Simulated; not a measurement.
# Phonon-limited resistivity of Bi2Pd (I4/mmm)

The plan: relax Bi2Pd (I4/mmm), check its phonons, and, if the lattice is stable, compute its Eliashberg function and ρ(T).

Main program and level: unnamed code; DFT PBEsol, scalar-relativistic, plane waves, PAW.

**What experiment says.**

“Low-temperature thermal expansion of the topological material candidates beta-PtBi2 and beta-Bi2Pd” (2022, arxiv:2204.02327) reports for Bi2Pd, by relaxation calorimetry, low-temperature polynomial fit (quenched self-flux single crystal): Sommerfeld coefficient γ (normal state in 6 kOe, per mole formula unit) 7.37 mJ/(mol K²).

## Step 1: Set-up

Symmetry: I4/mmm, No. 139, tetragonal system. The conventional cell has a = 3.362 Å, b = 3.362 Å, c = 12.983 Å, α = 90.00°, β = 90.00°, γ = 90.00°. Nearest to Bi lie 4 Pd at 2.97 Å. Nearest to Pd lie 8 Bi at 2.97 Å. Farther neighbours are not listed.

## Step 2: Relaxing cell and atoms

Lattice constant and positions set the bands and the force constants, so the cell is relaxed first.

Input file input.yaml:

```yaml
crystal:
  lattice:
    - [-1.681, 1.681, 6.4915]
    - [1.681, -1.681, 6.4915]
    - [1.681, 1.681, -6.4915]
  atoms:
    - { symbol: Bi, position: [0.363, 0.363, 0.0] }
    - { symbol: Bi, position: [0.637, 0.637, 0.0] }
    - { symbol: Pd, position: [0.0, 0.0, 0.0] }
kpoints:
  mp_grid: { grid: [12, 12, 12] }
hamiltonian:
  xc: pbesol
scf:
  occupations: { method: gaussian, width: 0.1 }
output:
  forces: true
  stress: true
  eigenvalues: true
relax:
  adjacent_minimum: "off"
  f_tol: 0.005
  max_steps: 80
  cell: { stress_tol: 0.05 }
```

Command:

```
> dft run input.yaml --threads 8 --pin off --max-ram 16384MiB --backend cpu --events-out ev --progress --plain --runs-dir out
```

Numbers of over 12 decimals in the logs are rounded to 6 here.

Output:

```text
basis.fft_grid_basis auto: the FFT boxes are laid along the combinations [[1, 0, 1], [0, 1, 1], [0, 0, 1]] of the cell's own vectors, 3.362, 3.362 and 6.913 Å long. The dense box has 24×24×48 points. Along the cell's own vectors, as sized, it would have 48×48×48, 4.00 times as many. Of the 16 symmetry operations that the crystal satisfies within crystal.symmetry.tolerance (time reversal apart; of a slab, those that k [...]
Engine: dft, aarch64-unknown-linux-gnu
Pseudopotentials: kind: paw
Pseudopotential: Bi, paw, valence charge 15, recommended cutoff 420 eV (normal), Bi.paw
Pseudopotential: Pd, paw, valence charge 18, recommended cutoff 420 eV (normal), Pd.paw
Functional definition: PBEsol
  exchange = pbesol_x
  correlation = pbesol_c
Crystal: 3 atoms, lattice volume = 73.374 Å³
Basis set: ecut = 420 eV, 1425 PW (Γ), FFT grids on a1+a3, a2+a3, a3, exchange–correlation on 48×48×96 points (8 copies of the dense FFT grid, shifted against one another)
Bands: 29, of which v1, the nominal top of the filled ones, is band 24 counted from 1 (23 counted from 0)
Symmetry: 16 space group operations
Space group: I4/mmm (ITA 139), of the structure as read, at distance tolerance 4.2e-5 Å
k-points: 163 of 1728
Non-local potential: Bi, projectors of the file, l = 0: 2, l = 1: 2, l = 2: 2, l = 3: 2
Non-local potential: Pd, projectors of the file, l = 0: 2, l = 1: 2, l = 2: 2, l = 3: 1
PAW form: soft (Blöchl's): semilocal exchange-correlation on the pseudo side does not see the compensation charge
PAW frozen core: Bi, regenerated for the run's functional, and the local potential with it (the file was generated under x = pbe(κ = 0.804, μ = 0.219515), c = pbe(β = 0.066725))
PAW frozen core: Pd, regenerated for the run's functional, and the local potential with it (the file was generated under x = pbe(κ = 0.804, μ = 0.219515), c = pbe(β = 0.066725))
PAW one-centre angular grid: Bi, 590 points (default); XC on 64 Gauss nodes
PAW one-centre angular grid: Pd, 590 points (default); XC on 64 Gauss nodes
Initial density: superposition of atomic densities (neutral atoms: chi_scale 0, normalization atom), corrected by the library's trained network
Initial wavefunctions: pseudopotential atomic-orbital guess
Functional: x = pbesol(κ = 0.804, μ = 0.123457), c = pbesol(β = 0.046)
SCF iter   1: F=—  HF=-31391.365881 eV  |F-HF|=—  |Δ(HF+E_count)|=         —  Δρ=8.01e-3  dr2=7.25e-2  ethr=1.77e-3  ⟨swp⟩=6.3  Hψ=19256  notcnv=0
preconditioner: auto → Kerker (q_TF=auto, 2.542 Å⁻¹)  [metal: Δε(μ)=0.002 eV  Ē_g=17.212 eV  σ=0.100 eV  W_gap=0.01  n_scr=20 (ndim 8)  ℏωp=27.4 eV  f_vac=0.000  D(μ)=1.23/eV (n_scr^D=2)]
SCF iter   2: F=—  HF=-31391.358291 eV  |F-HF|=—  |Δ(HF+E_count)|=   7.59e-3  Δρ=3.01e-3  dr2=1.33e-2  ethr=1.51e-4  ⟨swp⟩=1.1  Hψ=6042  notcnv=0
SCF iter   3: F=—  HF=-31391.356615 eV  |F-HF|=—  |Δ(HF+E_count)|=   1.68e-3  Δρ=7.52e-4  dr2=1.29e-3  ethr=2.77e-5  ⟨swp⟩=1.9  Hψ=4983  notcnv=0
SCF iter   4: F=—  HF=-31391.356406 eV  |F-HF|=—  |Δ(HF+E_count)|=   2.10e-4  Δρ=1.65e-4  dr2=6.27e-5  ethr=2.69e-6  ⟨swp⟩=2.0  Hψ=5503  notcnv=0
SCF iter   5: F=—  HF=-31391.356387 eV  |F-HF|=—  |Δ(HF+E_count)|=   1.90e-5  Δρ=4.54e-5  dr2=4.59e-6  ethr=1.31e-7  ⟨swp⟩=2.0  Hψ=6022  notcnv=0
SCF iter   6: F=—  HF=-31391.356386 eV  |F-HF|=—  |Δ(HF+E_count)|=   4.81e-7  Δρ=1.12e-5  dr2=1.86e-7  ethr=9.55e-9  ⟨swp⟩=2.0  Hψ=5793  notcnv=0
SCF iter   7: F=-31391.356386 eV  HF=-31391.356386 eV  |F-HF|=7.47e-9  |Δ(HF+E_count)|=   2.80e-8  Δρ=3.63e-6  dr2=1.59e-8  ethr=2.08e-10  ⟨swp⟩=8.4  Hψ=23600  notcnv=0
SCF 1 converged in 7 iterations: F = -31391.356386 eV  dr2 = 1.59e-8
  greatest PAW one-centre occupation: 0.999 electrons in one spin orbital (limit 2), on the Pd atom at site 2 (counted from 0), in its partial waves of l = 0
relax step   1: F+E_penalty+E_count = -31391.35638602 eV  Δ(F+E_penalty+E_count) = +0.000e0 eV  max|allowed force component| = 1.087e-1 eV/Å  Δτ_max = 0.0000 Å  P = -1.252 GPa  Ω = 73.374 Å³  (7 SCF iters, dr2 threshold 1.00e-7 eV, accepted)
Crystal: 3 atoms, lattice volume = 71.270 Å³
Basis set: ecut = 420 eV, 1409 PW (Γ), FFT grids on a1+a3, a2+a3, a3, exchange–correlation on 48×48×96 points (8 copies of the dense FFT grid, shifted against one another)
Initial density: handed on by an earlier stage of this run
Initial wavefunctions: those handed on with the density
iter 1 solved again at ethr=5.76e-5 eV; its pass at ethr=3.10e-3 eV (dr2=2.77e-2 eV) is discarded
SCF iter   1: F=—  HF=-31391.361523 eV  |F-HF|=—  |Δ(HF+E_count)|=         —  Δρ=3.99e-3  dr2=2.76e-2  ethr=5.76e-5  ⟨swp⟩=1.0  Hψ=25752  notcnv=0
preconditioner: auto → Kerker (q_TF=auto, 2.554 Å⁻¹)  [metal: Δε(μ)=0.015 eV  Ē_g=17.376 eV  σ=0.100 eV  W_gap=0.08  n_scr=20 (ndim 8)  ℏωp=27.8 eV  f_vac=0.000  D(μ)=1.19/eV (n_scr^D=2)]
SCF iter   2: F=—  HF=-31391.357925 eV  |F-HF|=—  |Δ(HF+E_count)|=   3.60e-3  Δρ=1.67e-3  dr2=1.89e-3  ethr=5.74e-5  ⟨swp⟩=2.0  Hψ=5572  notcnv=0
SCF iter   3: F=—  HF=-31391.357638 eV  |F-HF|=—  |Δ(HF+E_count)|=   2.87e-4  Δρ=6.91e-4  dr2=1.06e-3  ethr=3.94e-6  ⟨swp⟩=2.0  Hψ=7397  notcnv=0
SCF iter   4: F=—  HF=-31391.357434 eV  |F-HF|=—  |Δ(HF+E_count)|=   2.04e-4  Δρ=1.39e-4  dr2=4.73e-5  ethr=2.20e-6  ⟨swp⟩=2.0  Hψ=5297  notcnv=0
SCF iter   5: F=—  HF=-31391.357427 eV  |F-HF|=—  |Δ(HF+E_count)|=   7.75e-6  Δρ=5.76e-5  dr2=4.22e-6  ethr=9.86e-8  ⟨swp⟩=2.0  Hψ=5881  notcnv=0
SCF iter   6: F=-31391.357426 eV  HF=-31391.357426 eV  |F-HF|=6.54e-8  |Δ(HF+E_count)|=   6.28e-7  Δρ=9.92e-6  dr2=1.33e-7  ethr=6.25e-10  ⟨swp⟩=5.0  Hψ=22795  notcnv=0
SCF 2 converged in 6 iterations: F = -31391.357426 eV  dr2 = 1.33e-7
relax step   2: F+E_penalty+E_count = -31391.35742603 eV  Δ(F+E_penalty+E_count) = -1.040e-3 eV  max|allowed force component| = 1.059e-1 eV/Å  Δτ_max = 0.0038 Å  P = +1.416 GPa  Ω = 71.270 Å³  energy of the carried Pulay correction = +4.586e-4 eV  (6 SCF iters, dr2 threshold 3.00e-7 eV, accepted)
Crystal: 3 atoms, lattice volume = 72.308 Å³
iter 1 solved again at ethr=1.28e-5 eV; its pass at ethr=3.10e-3 eV (dr2=6.14e-3 eV) is discarded
SCF iter   1: F=—  HF=-31391.363021 eV  |F-HF|=—  |Δ(HF+E_count)|=         —  Δρ=1.95e-3  dr2=6.69e-3  ethr=1.28e-5  ⟨swp⟩=1.9  Hψ=24245  notcnv=0
preconditioner: auto → Kerker (q_TF=auto, 2.548 Å⁻¹)  [metal: Δε(μ)=0.056 eV  Ē_g=17.304 eV  σ=0.100 eV  W_gap=0.29  n_scr=20 (ndim 8)  ℏωp=27.6 eV  f_vac=0.000  D(μ)=1.20/eV (n_scr^D=2)]
SCF iter   2: F=—  HF=-31391.362132 eV  |F-HF|=—  |Δ(HF+E_count)|=   8.88e-4  Δρ=8.20e-4  dr2=4.33e-4  ethr=1.28e-5  ⟨swp⟩=2.0  Hψ=5637  notcnv=0
SCF iter   3: F=—  HF=-31391.362065 eV  |F-HF|=—  |Δ(HF+E_count)|=   6.76e-5  Δρ=3.39e-4  dr2=2.36e-4  ethr=9.03e-7  ⟨swp⟩=2.0  Hψ=7976  notcnv=0
SCF iter   4: F=—  HF=-31391.362018 eV  |F-HF|=—  |Δ(HF+E_count)|=   4.61e-5  Δρ=6.30e-5  dr2=8.48e-6  ethr=4.91e-7  ⟨swp⟩=2.0  Hψ=5352  notcnv=0
SCF iter   5: F=—  HF=-31391.362017 eV  |F-HF|=—  |Δ(HF+E_count)|=   1.78e-6  Δρ=2.52e-5  dr2=9.16e-7  ethr=1.77e-8  ⟨swp⟩=2.0  Hψ=5892  notcnv=0
SCF iter   6: F=-31391.362017 eV  HF=-31391.362017 eV  |F-HF|=2.22e-8  |Δ(HF+E_count)|=   1.25e-7  Δρ=4.56e-6  dr2=3.85e-8  ethr=6.25e-10  ⟨swp⟩=6.4  Hψ=21043  notcnv=0
SCF 3 converged in 6 iterations: F = -31391.362017 eV  dr2 = 3.85e-8
relax step   3: F+E_penalty+E_count = -31391.36201657 eV  Δ(F+E_penalty+E_count) = -4.591e-3 eV  max|allowed force component| = 1.227e-3 eV/Å  Δτ_max = 0.0022 Å  P = +0.003 GPa  Ω = 72.308 Å³  energy of the carried Pulay correction = +2.306e-4 eV  (6 SCF iters, dr2 threshold 3.00e-7 eV, accepted)
[...]
relax step   4: F+E_penalty+E_count = -31391.36214791 eV  Δ(F+E_penalty+E_count) = -1.313e-4 eV  max|allowed force component| = 2.278e-3 eV/Å  Δτ_max = 0.0009 Å  P = -0.001 GPa  Ω = 72.281 Å³  energy of the carried Pulay correction = +2.366e-4 eV  (5 SCF iters, dr2 threshold 4.60e-8 eV, accepted)
[...]
relax step   5: F+E_penalty+E_count = -31391.36219371 eV  Δ(F+E_penalty+E_count) = -4.580e-5 eV  max|allowed force component| = 9.618e-4 eV/Å  Δτ_max = 0.0001 Å  P = +0.002 GPa  Ω = 72.267 Å³  energy of the carried Pulay correction = +2.397e-4 eV  (5 SCF iters, dr2 threshold 1.32e-8 eV, accepted)
Initial wavefunctions: pseudopotential atomic-orbital guess (no wavefunctions were taken with the density)
iter 1 solved again at ethr=6.24e-8 eV; its pass at ethr=3.10e-3 eV (dr2=2.99e-5 eV) is discarded
SCF iter   1: F=—  HF=-31391.361937 eV  |F-HF|=—  |Δ(HF+E_count)|=         —  Δρ=2.59e-5  dr2=9.44e-8  ethr=6.24e-8  ⟨swp⟩=4.0  Hψ=33367  notcnv=0
SCF iter   2: F=—  HF=-31391.361941 eV  |F-HF|=—  |Δ(HF+E_count)|=   3.97e-6  Δρ=1.34e-5  dr2=3.03e-8  ethr=1.97e-10  ⟨swp⟩=2.1  Hψ=8657  notcnv=0
SCF iter   3: F=—  HF=-31391.361941 eV  |F-HF|=—  |Δ(HF+E_count)|=   1.05e-8  Δρ=3.27e-6  dr2=6.74e-9  ethr=6.31e-11  ⟨swp⟩=3.0  Hψ=8349  notcnv=0
SCF iter   4: F=—  HF=-31391.361941 eV  |F-HF|=—  |Δ(HF+E_count)|=  8.69e-10  Δρ=7.76e-7  dr2=7.46e-10  ethr=1.40e-11  ⟨swp⟩=2.3  Hψ=7499  notcnv=0
SCF iter   5: F=—  HF=-31391.361941 eV  |F-HF|=—  |Δ(HF+E_count)|=  5.46e-11  Δρ=2.01e-7  dr2=1.30e-10  ethr=1.55e-12  ⟨swp⟩=2.5  Hψ=7075  notcnv=0
SCF iter   6: F=-31391.361941 eV  HF=-31391.361941 eV  |F-HF|=3.64e-12  |Δ(HF+E_count)|=  2.55e-11  Δρ=5.57e-8  dr2=1.23e-11  ethr=1.00e-12  ⟨swp⟩=6.4  Hψ=22597  notcnv=0
SCF 6 converged in 6 iterations: F = -31391.361941 eV  dr2 = 1.23e-11
relax step   6: F+E_penalty+E_count = -31391.36194060 eV  Δ(F+E_penalty+E_count) = +2.531e-4 eV  max|allowed force component| = 1.046e-3 eV/Å  Δτ_max = 0.0000 Å  P = +0.005 GPa  Ω = 72.267 Å³  stress off target by 6.05e-3 GPa  SCF on the basis re-selected at this cell (its energy is not comparable with the rows above)  (6 SCF iters)
basis re-selected at this cell: Δ(F+E_penalty+E_count) = +2.531e-4 eV, ΔP = +0.003 GPa vs the last step (what re-selecting the basis moved, of the pressure what is left beyond the Pulay correction that the steps carried, after the strain that the cell walked since its last selection, with what the two solves' SCF thresholds leave and, on support functions, any second-order correction that the steps lacked; it is no m [...]
SCF converged after 6 iterations
Free energy (F): -31391.361941 eV
Harris-Foulkes:  -31391.361941 eV  (|F-HF|=3.64e-12)
Internal energy: -31391.355942 eV  (E = F + TS)
E sigma→0 (E₀):  -31391.358941 eV
Entropy (-TS):   -0.005999 eV (-2.000 meV/atom)
Fermi energy:    14.556512 eV
--- Per-component energies (eV) ---
  E_band       = -330.910972
  E_kinetic    = 1121.750008
  E_local      = -5414.415200  (includes V_loc(G=0)·N_el)
  E_nonlocal   = 1344.726079
  E_hartree    = 2012.135293
  E_xc         = -469.584165
  E_vxc        = -501.232708  (∫ρ·V_xc dr)
  E_paw        = -24705.114403  (= ΣΔE_a)
  E_vpaw       = -906.009161  (= ΣTr[D̂ρ^β])
  E_aug_tail   = -0.000740  (compensation charges beyond the density's cutoff)
  E_ewald      = -5281.334842
  E_core_change = 0.482029  (= ΣΔE_core)
  E_smearing   = -0.005999  (= −TS)
  E_closure    = -0.000000  (closes the sum)
  Σ components = -31391.361941   (vs F -31391.361941, Δ=0.00e0)
--- Forces (eV/Å), atoms counted from 1 ---
  atom   1  Bi     0.00000000     0.00000000    -0.00104642
  atom   2  Bi     0.00000000     0.00000000     0.00104642
  atom   3  Pd    -0.00000000     0.00000000    -0.00000000
  max |Σ_I F_I| component: 2.17e-19 eV/Å
--- Stress (GPa, compression-positive) ---
        0.006048       0.000000       0.000000
        0.000000       0.006048       0.000000
        0.000000       0.000000       0.002582
  P = ⅓ Tr σ = 0.0049 GPa (0.049 kbar)
--- Band table (eV; the first three rows and the last of 163) ---
  k-point 0: bands = [... 20 lower, 11.7356, 11.9125, 16.4235, 16.9670, 16.9670, 17.6704, 17.6704, 19.2499, ... 1 higher]
  k-point 1: bands = [... 20 lower, 11.7395, 11.7829, 15.5251, 15.8430, 16.4413, 16.8397, 17.7503, 20.6185, ... 1 higher]
  k-point 2: bands = [... 20 lower, 11.5528, 11.7379, 14.0220, 14.6081, 15.3253, 15.5662, 18.0059, 22.0190, ... 1 higher]
  k-point 162: bands = [... 20 lower, 11.8037, 11.9126, 12.9361, 15.9788, 15.9788, 19.3144, 19.3144, 20.4909, ... 1 higher]
--- Relaxed structure (5 steps of the walk, 5 accepted, 1 SCFs on fresh bases) ---
  F+E_penalty+E_count = -31391.36194060 eV   max|allowed force component| = 1.046e-3 eV/Å   (the final SCF, on the basis selected at the relaxed cell)
  cell:  # Å, volume = 72.2670 Å³
    - [-1.680872, 1.680872, 6.394564]
    - [1.680872, -1.680872, 6.394564]
    - [1.680872, 1.680872, -6.394564]
  atoms:
    - { symbol: Bi, position: [0.363042, 0.363042, 0] }
    - { symbol: Bi, position: [0.636958, 0.636958, 0] }
    - { symbol: Pd, position: [0, 0, 0] }
```

Run time: 11 s. Hardware: 8 threads of Arm Neoverse V2, shared host; peak memory 0.66 GiB; 84 s of CPU time.

Relaxation path:

```csv
step,energy less that of the first step (eV),largest force component (eV/Å),pressure (GPa),volume (Å³)
1,0.0000,0.1086,-1.25,73.37
2,-0.0010,0.1059,1.42,71.27
3,-0.0056,0.0012,0.00,72.31
4,-0.0058,0.0023,0.00,72.28
5,-0.0058,0.0010,0.00,72.27
6*,-0.0056,0.0010,0.00,72.27
```

Relaxation steps marked * repeat the geometry before them on a plane-wave basis chosen anew for their cell, so energy and pressure can jump there.

Forces are held to the 16 operations that the run works with; a distortion that breaks them can't arise in this run.

```csv
"conventional cell, symmetrised",before,after,change
a (Å),3.362,3.362,-0.0 %
b (Å),3.362,3.362,-0.0 %
c (Å),12.983,12.789,-1.5 %
volume (Å³/atom),24.46,24.09,-1.5 %
```

The relaxed structure:

```xyz
3
Lattice="-1.6809 1.6809 6.3946 1.6809 -1.6809 6.3946 1.6809 1.6809 -6.3946" Properties=species:S:1:pos:R:3 pbc="T T T"
Bi    0.0000    0.0000    4.6430
Bi    0.0000    0.0000    8.1461
Pd    0.0000    0.0000    0.0000
```

This step gave:

| Property | Result |
| --- | --- |
| pressure | 0.004893 GPa |
| volume per atom | 24.09 Å³ |
| metallic on mesh | yes |
| gap on the k-mesh | 0 eV |

The largest force is now 0.0010 eV/Å and the largest stress component 0.0060 GPa.

## Step 3: Relaxing tightly for phonons

Residual forces and stress shift phonon frequencies, so the cell is relaxed again, with tight thresholds and the mesh and smearing of this input.

Input file input.yaml:

```yaml
crystal:
  lattice:
    - [-1.6808719102, 1.6808719102, 6.3945644638]
    - [1.6808719102, -1.6808719102, 6.3945644638]
    - [1.6808719102, 1.6808719102, -6.3945644638]
  atoms:
    - { symbol: Bi, position: [0.3630418855, 0.3630418855, 0.0] }
    - { symbol: Bi, position: [0.6369581145, 0.6369581145, 0.0] }
    - { symbol: Pd, position: [0.0, 0.0, 0.0] }
kpoints:
  mp_grid: { grid: [12, 12, 12] }
hamiltonian:
  xc: pbesol
scf:
  occupations: { method: methfessel_paxton, width: 0.2 }
output:
  forces: true
  stress: true
  eigenvalues: true
relax:
  adjacent_minimum: "off"
  f_tol: 0.001
  max_steps: 60
  cell: { stress_tol: 0.01 }
```

Output:

```text
[the first part of the log is left out]
  E_paw        = -24705.109881  (= ΣΔE_a)
  E_vpaw       = -906.003355  (= ΣTr[D̂ρ^β])
  E_aug_tail   = -0.000740  (compensation charges beyond the density's cutoff)
  E_ewald      = -5281.334841
  E_core_change = 0.482029  (= ΣΔE_core)
  E_smearing   = 0.000069  (= −TS)
  E_closure    = -0.000000  (closes the sum)
  Σ components = -31391.358828   (vs F -31391.358828, Δ=0.00e0)
--- Forces (eV/Å), atoms counted from 1 ---
  atom   1  Bi     0.00000000     0.00000000     0.00088142
[...]
-0.000000       0.000000      -0.004489
  P = ⅓ Tr σ = 0.0030 GPa (0.030 kbar)
--- Band table (eV; the first three rows and the last of 163) ---
[...]
--- Relaxed structure (1 steps of the walk, 1 accepted, 1 SCFs on fresh bases) ---
[...]
cell:  # Å, volume = 72.2670 Å³
    - [-1.6808719102, 1.6808719102, 6.3945644638]
    - [1.6808719102, -1.6808719102, 6.3945644638]
    - [1.6808719102, 1.6808719102, -6.3945644638]
  atoms:
    - { symbol: Bi, position: [0.3630418855, 0.3630418855, 0.0] }
    - { symbol: Bi, position: [0.6369581145, 0.6369581145, 0.0] }
    - { symbol: Pd, position: [0.0, 0.0, 0.0] }
```

Elapsed: 4.3 s, on 8 threads; peak memory 0.64 GiB; 31 s of CPU time.

Little changed from the start: no atom moved by 0.005 Å and no cell edge by 0.1 %.

This step gave:

- pressure: 0.003044 GPa

The largest force is now 8.8e-4 eV/Å and the largest stress component 0.0068 GPa, small enough for phonons.

(Continued in part 2 of 3.)

[Logs are printed without paths, hosts, clocks, repeated set-up lines and the standing remarks that a program may print on its own settings, such as how far it seeks lower states.]

[Hosts, paths, dates, database ids (printed as entryN), source tags and the programs' standing remarks are cut or masked in the printed files.]
